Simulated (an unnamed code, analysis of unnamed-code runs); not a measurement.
# The antisite Zn_S in Al2ZnS4 (Fd-3m) at charge −2, part 2 of 2

Wanted: the geometry of Zn_S at charge −2 in Al2ZnS4 (Fd-3m), and the states that it brings. We take a cell of 56 host atoms with 1 S taken out and 1 Zn put in.

unnamed code; plane-wave PAW DFT, PBEsol; relaxation and single points of a defect supercell at fixed charge in a uniform background.

So far: The starting structure; Relaxing the atoms, PBEsol.

## Step 2: Relaxing the atoms, PBEsol (continued)

Level of this step: plane-wave PAW DFT, PBEsol; relaxation of all atoms of a defect supercell at fixed charge in a uniform background; PAW set soft_1 (unnamed code).

Relaxation path:

| step | energy less that of the first step (eV) | largest force component (eV/Å) |
| --- | --- | --- |
| 1 | 0.0000 | 0.9664 |
| 2 | -0.8126 | 0.5243 |
| 3 | -1.0625 | 0.1755 |
| 4 | -1.0926 | 0.0855 |
| 5 | -1.0984 | 0.0276 |
| 6 | -1.0996 | 0.0111 |
| 7 | -1.0998 | 0.0073 |
| 8 | -1.0998 | 0.0040 |
| 9 | -1.0999 | 0.0080 |
| 10 | -1.1001 | 0.0166 |
| 11 | -1.0959 | 0.1125 |
| 12 | -1.1006 | 0.0244 |
| 13 | -1.1029 | 0.0523 |
| 14 | -1.1096 | 0.0912 |
| 15 | -1.1000 | 0.1880 |
| 16 | -1.1160 | 0.0902 |
| 17 | -1.1295 | 0.1012 |
| 18 | -1.1352 | 0.0901 |
| 19 | -1.1371 | 0.0608 |
| 20 | -1.1397 | 0.0199 |
| 21 | -1.1399 | 0.0217 |
| 22 | -1.1402 | 0.0080 |

Relaxation steps 11, 15 were tried and not accepted.

The atoms that moved most (Å, from the sites as typed, ahead of the random displacement, the mean shift of all atoms taken out):

| atom | dx | dy | dz | length |
| --- | --- | --- | --- | --- |
| Zn26 | -0.576 | -0.032 | -0.033 | 0.578 |
| Zn18 | -0.195 | 0.129 | 0.128 | 0.267 |
| Al6 | 0.113 | -0.156 | -0.107 | 0.220 |
| Al1 | 0.113 | -0.106 | -0.155 | 0.219 |
| S33 | 0.082 | -0.140 | -0.140 | 0.214 |
| Al12 | 0.193 | -0.032 | -0.032 | 0.198 |
| S50 | -0.027 | 0.163 | 0.041 | 0.170 |
| S54 | -0.027 | 0.041 | 0.163 | 0.170 |

The largest force component ends at 0.0080 eV/Å, within the tolerance of 0.01 eV/Å. The energy fell by 1.14 eV, counted from the randomly displaced start.

Neighbours of Zn26 at the end:

| atom | distance (Å) |
| --- | --- |
| Zn18 | 2.325 |
| Al6 | 2.548 |
| Al1 | 2.549 |
| S46 | 3.036 |
| S41 | 3.037 |
| Al12 | 3.174 |
| S30 | 3.478 |
| S29 | 3.480 |
| S33 | 3.485 |

## Step 3: Single point

The relaxed structure is kept and the sampling changed to a 2×2×2 shifted mesh. This run also reports how far each state near the gap is spread, and the spin density at the nuclei.

The sampling is now a 2×2×2 shifted mesh.

Contents of qm2_M2.point/input.yaml:

```yaml
crystal:
  checkpoint: "../qm2_M2.relax_smeared.run"
  host: checkpoint
total_charge: -2
basis:
  ecutwfc: 420
  xc_grid: 2
hamiltonian:
  xc: pbesol
  pseudopotentials: { kind: paw, paw: { folder: soft_1 }, xc_functional: pbe }
kpoints:
  mp_grid: { grid: [2, 2, 2], shift: [0.5, 0.5, 0.5] }
magnetization:
  spin_polarized: true
  initial_magnetization: 2
  spin_locking: { lock_magnetization: hard }
scf:
  occupations: { method: fermi_dirac, width: 0.01 }
  max_iter: 100
output:
  forces: true
  eigenvalues: true
  charged_corrections:
    epsilon: 6.54
    static_epsilon: 11.03
    defect_position: [0.384074, 0.615926, 0.615926]
  eigenstates: { localisation: true }
  populations: true
  efg: {}
  band_densities: [{ bands: [v1, v1] }, { bands: [c1, c1] }]
  write_density: true
  write_potential: true
  volumetric_format: npy
  elf: true
checkpoint:
  read: "../qm2_M2.relax_smeared.run"
  write: "../qm2_M2.point.run"
  compress: false
  write_wavefunctions: false
  write_every: 100000
```

The run is started by

```bash
$ dft run input.yaml --threads 4 --pin off --max-ram 7536MiB --backend cpu --events-out ev --progress --plain --runs-dir out
```

Numbers of over 12 decimals in the logs are rounded to 6 here.

The log of the run:

```text
[...]
crystal.checkpoint: the structure is that of <dir>, a `relax` run, at its step 22: its result, under pbesol at a charge of -2 e; 56 atoms read, 0 with a starting moment; crystal.structure_sha256 for this input is
[...]
Crystal: 56 atoms, lattice volume = 992.076 Å³
Basis set: ecut = 420 eV, 19381 PW (Γ), exchange–correlation on 144×144×144 points (8 copies of the dense FFT grid, shifted against one another)
Bands: 229, of which v1, the nominal top of the filled ones, is band 172 counted from 1 (171 counted from 0)
Symmetry: 1 space group operations
[...]
k-points: 4 of 8 (time reversal used)
[...]
Stability of the state it starts from, as read at its close in the collinear treatment: not read negative (Ritz values of 1 − χ₀K, real part plus size of imaginary part, from 1.1 to 2.2, by its mixing steps under no symmetry); [...]
Starting moments: Σ|m| = 2 μB on 56 of 56 sites; this step starts from the density that it was given
[...]
iter 1 solved again at ethr=2.68e-4 eV; its pass at ethr=3.10e-3 eV (dr2=9.23e-1 eV) is discarded
[...]
SCF iter  12: F=-65389.771063 eV  HF=-65389.771063 eV  |F-HF|=1.32e-9  |Δ(HF+E_count)|=   2.58e-9  Δρ=3.32e-7 (↑3.32e-7 ↓3.22e-7)  dr2=4.31e-9  dr2_m=6.03e-11  M=2.000 μB ∫|m|=2.024 μB  ethr=7.88e-12  ⟨swp⟩=8.0  Hψ=10814  notcnv=0
SCF 1 converged in 12 iterations: F = -65389.771063 eV  dr2 = 4.31e-9
[...]
SCF converged after 12 iterations
[...]
Magnetization: 2.0000 μB (173.0000 up, 171.0000 down)
Absolute magnetization: 2.0275 μB (∫|ρ↑−ρ↓|, with the PAW one-centre terms)
[...]
Per-site moments (μB) at R_I (Å): [(0.066700, 0.967275), (0.017433, 0.989907), (0.022261, 0.987313), [... 53 left out ...]
Free energy (F): -65389.771063 eV
[...]
Internal energy: -65389.767820 eV  (E = F + TS)
E sigma→0 (E₀):  -65389.769441 eV
Entropy (-TS):   -0.003243 eV (-0.058 meV/atom)
Fermi energy:    8.907455 (↑ 9.015755, ↓ 8.640143) eV
[...]
--- Forces (eV/Å), atoms counted from 1 ---
  atom   1  Al    -0.07872807     0.52477582     0.03973612
  atom   2  Al    -0.03038288     0.09557094     0.05721328
  [... 3 atoms left out ...]
  atom   6  Al    -0.07857395     0.04045380     0.52516514
  [... 5 atoms left out ...]
  atom  12  Al    -0.35135790    -0.04439461    -0.04444334
  [... 5 atoms left out ...]
  atom  18  Zn     0.41556966    -0.36224121    -0.36210462
  [... 7 atoms left out ...]
  atom  26  Zn     0.37037617     0.06286908     0.06447919
  [... 2 atoms left out ...]
  atom  29  S     -0.05910368    -0.31507502     0.08848929
  [... 11 atoms left out ...]
  atom  41  S     -0.07837168    -0.28118585     0.01526996
  [... 4 atoms left out ...]
  atom  46  S     -0.07792172     0.01430939    -0.28117735
  [... 4 atoms left out ...]
  atom  51  S      0.14357530    -0.32508183     0.13562983
  [... 4 atoms left out ...]
  atom  56  S      0.14330912     0.13553418    -0.32574035
  max |Σ_I F_I| component: 1.44e-5 eV/Å
--- PAW observables at the nuclei: V_zz in 10²¹ V/m², potentials from the cell's mean, atoms counted from 1 ---
  atom   1  Al V_zz =    -1.741411   η = 0.1370   by run symmetry: allowed
            electrostatic potential = -1228.476244 V   contact ρ = 10087.986086 e/Å³   contact ρ_s (e/Å³): all electrons +3.256029, valence +3.291533
  [... 8 lines on atoms farther from the defect left out ...]
  atom   6  Al V_zz =    -1.748811   η = 0.1363   by run symmetry: allowed
[...]
atom  12  Al V_zz =    +1.456935   η = 0.2453   by run symmetry: allowed
[...]
atom  18  Zn V_zz =    -5.366832   η = 0.3608   by run symmetry: allowed
[...]
atom  26  Zn V_zz =   -19.624873   η = 0.2522   by run symmetry: allowed
[...]
atom  29  S  V_zz =    +3.022680   η = 0.3586   by run symmetry: allowed
[...]
atom  41  S  V_zz =    +2.213904   η = 0.7229   by run symmetry: allowed
[...]
atom  46  S  V_zz =    +2.214030   η = 0.7233   by run symmetry: allowed
[...]
atom  51  S  V_zz =    -3.063336   η = 0.8717   by run symmetry: allowed
[...]
atom  56  S  V_zz =    -3.066692   η = 0.8695   by run symmetry: allowed
[...]
--- Charged-cell corrections in eV (Makov–Payne, q = -2.000 e, ε = 6.540 of the electrons, 11.030 with the ions) ---
[...]
E_corr1          = +1.252739  (monopole, q²α_M/2εL)
  F Makov-Payne    = n/a  (the rows are of the electrons' constant alone; dft place-levels tells what screens the charge)
[...]
--- Band table (eV; the first three rows and the last of 8) ---
[...]
[... further k-points left out ...]
--- Löwdin populations: 56 sites ---
  site symbol       q [e]    m [muB]
     0     Al      2.9496     0.2054
     1     Al      2.6073     0.0408
  [... 3 atoms left out ...]
     5     Al      2.9500     0.2049
  [... 5 atoms left out ...]
    11     Al      2.6383     0.0560
  [... 5 atoms left out ...]
    17     Zn     10.9805     0.0086
  [... 7 atoms left out ...]
    25     Zn     11.2657     0.0072
  [... 2 atoms left out ...]
    28      S      6.4785     0.0339
  [... 11 atoms left out ...]
    40      S      6.4815     0.0311
  [... 4 atoms left out ...]
    45      S      6.4817     0.0311
  [... 4 atoms left out ...]
    50      S      6.4418     0.0200
  [... 4 atoms left out ...]
    55      S      6.4419     0.0199
  spilling = 0.012421 (of n_electrons = 344.000000)
--- Band densities, each state counted as filled ---
  window                                       electrons  max residual (eV)  cut levels
  bands: [v1, v1]                    1.000000 + 1.000000             2.7e-4           0
  bands: [c1, c1]                    1.000000 + 1.000000             3.2e-4           1
```

Wall time 3.8 min (4 threads of Arm Neoverse V1, shared host); peak memory 4.5 GiB.

The column dr2 measures how far the density is from self-consistency, as an energy; F and HF (Harris–Foulkes) agree once it is small.

Under PBEsol at a 2×2×2 shifted mesh the largest force component on this structure is 0.53 eV/Å, so it isn't at rest in these settings.

From eigenstates.tsv, first k-point; energies on the run's zero. The participation number counts the atoms that a state is spread over, of 56; bands count from 0.

| spin | band | energy (eV) | occupation | participation | largest share on | share |
| --- | --- | --- | --- | --- | --- | --- |
| down | 165 | 5.851 | 1.00 | 28.6 | S32 | 0.07 |
| down | 166 | 5.965 | 1.00 | 33.7 | S30 | 0.05 |
| down | 167 | 6.030 | 1.00 | 36.5 | S25 | 0.05 |
| down | 168 | 6.041 | 1.00 | 35.7 | S31 | 0.05 |
| down | 169 | 6.229 | 1.00 | 10.2 | Zn26 | 0.28 |
| down | 170 | 8.376 | 1.00 | 12.1 | Zn26 | 0.20 |
| down | 171 | 8.986 | 0.00 | 40.3 | Al12 | 0.06 |
| down | 172 | 9.107 | 0.00 | 35.6 | Al6 | 0.07 |
| down | 173 | 9.107 | 0.00 | 40.9 | Al12 | 0.07 |
| down | 174 | 9.386 | 0.00 | 25.8 | Al12 | 0.12 |
| down | 175 | 9.614 | 0.00 | 20.7 | Zn26 | 0.15 |
| up | 167 | 6.006 | 1.00 | 36.8 | S25 | 0.05 |
| up | 168 | 6.021 | 1.00 | 35.0 | S31 | 0.05 |
| up | 169 | 6.144 | 1.00 | 12.2 | Zn26 | 0.25 |
| up | 170 | 8.260 | 1.00 | 11.8 | Zn26 | 0.20 |
| up | 171 | 8.925 | 1.00 | 37.6 | Al12 | 0.07 |
| up | 172 | 8.941 | 1.00 | 22.5 | Al1 | 0.10 |
| up | 173 | 9.029 | 0.21 | 37.0 | Al12 | 0.08 |
| up | 174 | 9.306 | 0.00 | 28.2 | Al12 | 0.11 |
| up | 175 | 9.451 | 0.00 | 26.8 | Zn26 | 0.13 |
| up | 176 | 9.770 | 0.00 | 39.4 | Zn21 | 0.06 |
| up | 177 | 9.873 | 0.00 | 39.8 | Zn19 | 0.06 |

Löwdin populations of the atoms near the centre, and their excess over far atoms of the same element, which can also hold differences between inequivalent host sites (the log counts sites from 0):

| atom | distance from the centre (Å) | electrons | excess |
| --- | --- | --- | --- |
| Zn26 | 0.58 | 11.266 | 0.556 |
| Al1 | 2.51 | 2.950 | 0.343 |
| Al6 | 2.51 | 2.950 | 0.343 |
| Zn18 | 2.57 | 10.980 | 0.271 |
| Al12 | 2.60 | 2.638 | 0.031 |
| S51 | 3.31 | 6.442 | -0.012 |
| S56 | 3.31 | 6.442 | -0.012 |
| S41 | 3.45 | 6.482 | 0.028 |

The largest moments in the atoms' spheres: Al1 0.07, Al6 0.07, Zn26 0.04, S41 0.02, S46 0.02, S29 0.02 μB.

Contact couplings A = (2/3) μ0 ge μB gN μN ρs / (2S h), for each element's most abundant magnetic isotope:

| atom | isotope | distance from the centre (Å) | contact spin density (e/Å³) | A (MHz) |
| --- | --- | --- | --- | --- |
| Al1 | 27Al | 2.51 | 3.26 | 281.2 |
| Al6 | 27Al | 2.51 | 3.25 | 280.7 |
| Al3 | 27Al | 7.37 | 1.18 | 102.1 |
| Al7 | 27Al | 7.37 | 1.18 | 102.0 |
| Al16 | 27Al | 4.34 | 1.10 | 95.3 |
| Al4 | 27Al | 5.56 | 0.997 | 86.1 |
| Al8 | 27Al | 5.56 | 0.995 | 86.0 |
| Al12 | 27Al | 2.60 | 0.921 | 79.5 |
| Al13 | 27Al | 4.34 | 0.902 | 77.9 |
| Al14 | 27Al | 4.34 | 0.902 | 77.9 |

Spin density in the ac plane at fractional y = 0.616, through the centre, with atoms of Al and Zn and S within 0.45 Å of it.

Ten even steps from '0' (-0.001 e/Å³) to '9' (0.051 e/Å³), each cell a mean:
```
0000000000000000000000011100
0000000000000000001000110000
0000000000000000000000000000
0001000000000000000000000000
0000000000000000000000000000
0000000011100000000000000000
0000000112110001000000000000
0000000111110011110000000000
0000000014000012100000000000
0000000015000011100000000000
0000001111110001100000000000
0000000134542100000000000000
0000100148985200000000000000
0001210147875300000000000000
1000220023222100100111000000
1110120011111000110111000000
1110000001110000110000000000
0110000000000000000000000000
0111000000000000000000000000
0110000000000000000000000000
0000000000000000000000000000
0000000000000000000000000000
0000000000000000000000000000
0000000000000000000000000000
```
Columns run along a (10.0 Å), rows up along c (10.0 Å). Atoms in or near the plane, at fractional coordinates: Al at (0.39, 0.36), Al at (0.87, 0.88), Al at (0.12, 0.13), Al at (0.64, 0.62), Zn at (0.33, 0.61), S at (0.88, 0.12), S at (0.37, 0.13), S at (0.88, 0.64), S at (0.14, 0.38), S at (0.63, 0.86), S at (0.11, 0.90), S at (0.62, 0.39).

ELF in the ac plane at fractional y = 0.616, through the centre, with atoms of Al and Zn and S within 0.45 Å of it. It is the smooth field of the valence electrons, not physical close to the nuclei.

Values, 13 rows by 16 columns, each cell a mean:
```
0.71 0.64 0.68 0.67 0.15 0.09 0.14 0.15 0.38 0.73 0.75 0.62 0.37 0.40 0.39 0.38
0.87 0.44 0.46 0.73 0.21 0.03 0.03 0.17 0.71 0.59 0.30 0.85 0.72 0.12 0.07 0.57
0.46 0.64 0.62 0.39 0.25 0.24 0.09 0.09 0.60 0.80 0.73 0.71 0.38 0.41 0.50 0.33
0.14 0.09 0.17 0.36 0.38 0.29 0.23 0.13 0.29 0.68 0.69 0.37 0.44 0.78 0.86 0.66
0.35 0.04 0.16 0.30 0.12 0.03 0.16 0.30 0.34 0.18 0.12 0.38 0.86 0.58 0.35 0.80
0.24 0.09 0.10 0.15 0.12 0.06 0.21 0.38 0.31 0.33 0.28 0.32 0.68 0.76 0.76 0.68
0.22 0.52 0.60 0.38 0.26 0.49 0.68 0.44 0.37 0.77 0.88 0.58 0.16 0.28 0.36 0.21
0.59 0.75 0.48 0.81 0.63 0.41 0.29 0.47 0.78 0.55 0.40 0.77 0.32 0.04 0.06 0.16
0.60 0.73 0.50 0.80 0.60 0.19 0.15 0.38 0.80 0.69 0.59 0.76 0.31 0.06 0.03 0.11
0.29 0.74 0.82 0.47 0.28 0.66 0.79 0.44 0.24 0.46 0.51 0.32 0.21 0.38 0.41 0.22
0.54 0.21 0.22 0.40 0.72 0.68 0.69 0.73 0.20 0.04 0.06 0.16 0.59 0.75 0.64 0.79
0.63 0.13 0.12 0.50 0.85 0.54 0.48 0.78 0.30 0.05 0.02 0.17 0.70 0.52 0.26 0.82
0.31 0.70 0.74 0.34 0.39 0.69 0.72 0.43 0.17 0.19 0.19 0.10 0.42 0.83 0.83 0.51
```
Columns run along a (10.0 Å), rows up along c (10.0 Å). Atoms in or near the plane, at fractional coordinates: Al at (0.39, 0.36), Al at (0.87, 0.88), Al at (0.12, 0.13), Al at (0.64, 0.62), Zn at (0.33, 0.61), S at (0.88, 0.12), S at (0.37, 0.13), S at (0.88, 0.64), S at (0.14, 0.38), S at (0.63, 0.86), S at (0.11, 0.90), S at (0.62, 0.39).

Electrostatic potential energy in the ac plane at fractional y = 0.616, through the centre, with atoms of Al and Zn and S within 0.45 Å of it. With pseudopotentials it is smooth inside the atoms' cores, unlike the true potential.

Ten even steps from '_' (-37 eV) to '@' (12 eV), each cell a mean:
```
@@##==--==%%@@@@@@@@@@@@@@@@@@@@%%%%%%@@@@@@%%##****##%%
%%==__..__++%%@@@@@@@@@@@@@@@@%%++----**%%%%**++##**++##
%%--__::__==%%@@@@@@@@@@@@@@@@**..____::##%%**##@@@@**##
%%**::..::##@@@@@@@@@@@@@@@@@@**....__::##%%****%%##++##
@@@@%%##%%@@@@@@@@@@@@@@@@@@@@%%==::::++%%%%%%******##%%
@@@@@@@@@@@@@@@@@@@@@@@@@@@@@@@@%%####%%@@@@@@%%%%%%%%@@
@@@@@@@@@@@@@@@@%%%%%%@@@@@@@@@@%%######%%@@%%##++**%%@@
@@@@@@@@@@@@@@##--::--##@@@@@@%%******++##%%##::__..==%%
@@@@@@@@@@@@%%--______==%%@@@@##++%%@@##**##**__..__::##
@@@@@@@@@@@@%%--______==%%@@@@##++##@@****%%##::__..==%%
@@@@@@@@@@@@@@**::..--##@@@@@@%%**++++**##%%%%##****%%%%
@@@@@@@@@@@@@@@@%%##%%@@@@@@@@@@%%####%%@@@@@@@@@@@@@@@@
@@%%%%####%%@@@@@@%%##%%%%@@@@%%##++**%%@@@@@@@@@@@@@@@@
@@%%++....==%%@@%%********##%%**..____==%%@@@@@@@@@@@@@@
@@##::__....**%%##**@@@@****%%++__::..::##@@@@@@@@@@@@@@
@@##--____::##%%##**@@@@****%%**::____==%%@@@@@@@@@@@@@@
@@@@##====**%%@@%%********##@@%%##++**%%@@@@@@@@@@@@@@@@
@@@@%%%%%%%%@@@@@@%%####%%@@@@@@@@@@@@@@@@@@@@@@@@@@@@@@
@@%%##****##%%@@%%##**##%%@@@@@@@@@@@@@@@@@@@@%%####%%@@
%%****##**++##%%**::__..++%%@@@@@@@@@@@@@@@@%%==..::++%%
%%++##@@@@++##%%==__..__--%%@@@@@@@@@@@@@@@@**__......##
%%****##**++##%%**..____==%%@@@@@@@@@@@@@@@@**....__::##
@@%%******##%%@@%%**++**%%%%@@@@@@@@@@@@@@@@%%++----**%%
@@@@%%##%%%%@@@@@@@@@@@@@@@@@@@@@@@@@@@@@@@@@@%%%%%%%%@@
```
Columns run along a (10.0 Å; values clipped at the 3rd and 97th percentile), rows up along c (10.0 Å). Atoms in or near the plane, at fractional coordinates: Al at (0.39, 0.36), Al at (0.87, 0.88), Al at (0.12, 0.13), Al at (0.64, 0.62), Zn at (0.33, 0.61), S at (0.88, 0.12), S at (0.37, 0.13), S at (0.88, 0.64), S at (0.14, 0.38), S at (0.63, 0.86), S at (0.11, 0.90), S at (0.62, 0.39).

From the caveats of place-levels on the PBEsol run of this state at a 2×2×2 shifted mesh, each cut to its opening words:

- charge −2 (2 μB): it parts from the run at its places by a charge that spreads by about 3.1 Å along one vector (1.7 Å or more is wide), by its potential at epsilon 6.54, taken [...]
- charge −2 (2 μB): a band-filling correction moves a carrier to the host's band edge, which changes its energy by -0.771 eV
- charge −2 (2 μB): its alignment with the host at atomic sites is doubtful: the mean over the far sites moves by -0.0525 eV from their farther parts to their nearer, more than [...]
- charge −2 (2 μB): the host's ions (past the first shell or, of a walk that freed a part, those that it held) aren't shown at rest: they stand up to 0.224 Å off their sites, 0.32 [...]
- charge −2 (2 μB): its sublattices stand up to 0.0711 Å off the host's, which by the two runs' forces adds about +0.05 eV to its energy against the host's, and moves the band [...]
- charge −2 (2 μB): its moments are held at its close (magnetization.spin_locking), by a field of 0.098 eV a Bohr magneton, and its energy and levels are of the state that this [...]

## Step 4: What came out

```yaml
charge: −2
total_moment: 2.00 μB, locked in the input
energy_gained_in_the_first_finished_relaxation_of_this_state_as_set_up: 1.14 eV, from the randomly displaced start
largest_displacement_from_the_ideal_sites: 0.58 Å
neighbours_of_zn26: Zn 2.32, Al 2.55, Al 2.55, S 3.04, S 3.04, Al 3.17 Å
move_of_zn26_off_its_site: 0.58 Å
states_at_the_filling_edge: filled in part
```

At charge −2 the cell relaxes by 1.14 eV from its start (a figure that depends in part on that start) in its first finished relaxation; after the last one (PBEsol) atoms stand up to 0.58 Å from the ideal sites. place-levels (PBEsol) holds charge −2 at 2 μB (lowest) and 0 μB (0.07 eV over the lowest), and puts (−1/−2) at 2.37 eV (with band filling) above the valence top, with a gap of 2.37 eV. The energy fell by 1.140 eV from the randomly displaced start; against the sites as typed, Zn26 ends farthest off, by 0.58 Å, once the mean shift is taken out. Against a neutral run at the same places, place-levels reads the difference in charge as wide (3.11 Å where it is widest against the cell, wide from 1.73 Å); the carrier so read can be that of either run. Under PBEsol at a 2×2×2 shifted mesh, some levels at the filling edge are filled in part, under a smearing of 0.01 eV. Under PBEsol at a 2×2×2 shifted mesh, the place-levels run that reads this state adds a band-filling term of -0.77 eV, which it does where it finds carriers beyond a band edge of the host. Under PBEsol the spin or a carrier reads as spread out; as far as it is, those hyperfine couplings shrink as the cell grows and aren't those of a centre alone. Limits: PBEsol makes the gap too small and tends to spread out bound carriers; force components of up to 0.53 eV/Å remain in a run at the final settings.

[Logs are printed without paths, hosts, clocks, repeated set-up lines and the standing remarks that a program may print on its own settings, such as how far it seeks lower states.]

[Hosts, paths, dates, database ids (printed as entryN), source tags and the programs' standing remarks are cut or masked in the printed files.]

[A defect's name tells the site on which it was built; relaxed atoms can leave that site.]

[For some hosts the program warned that the k-mesh of the response run may be too coarse for force constants and the static dielectric constant; such warnings are not shown here.]
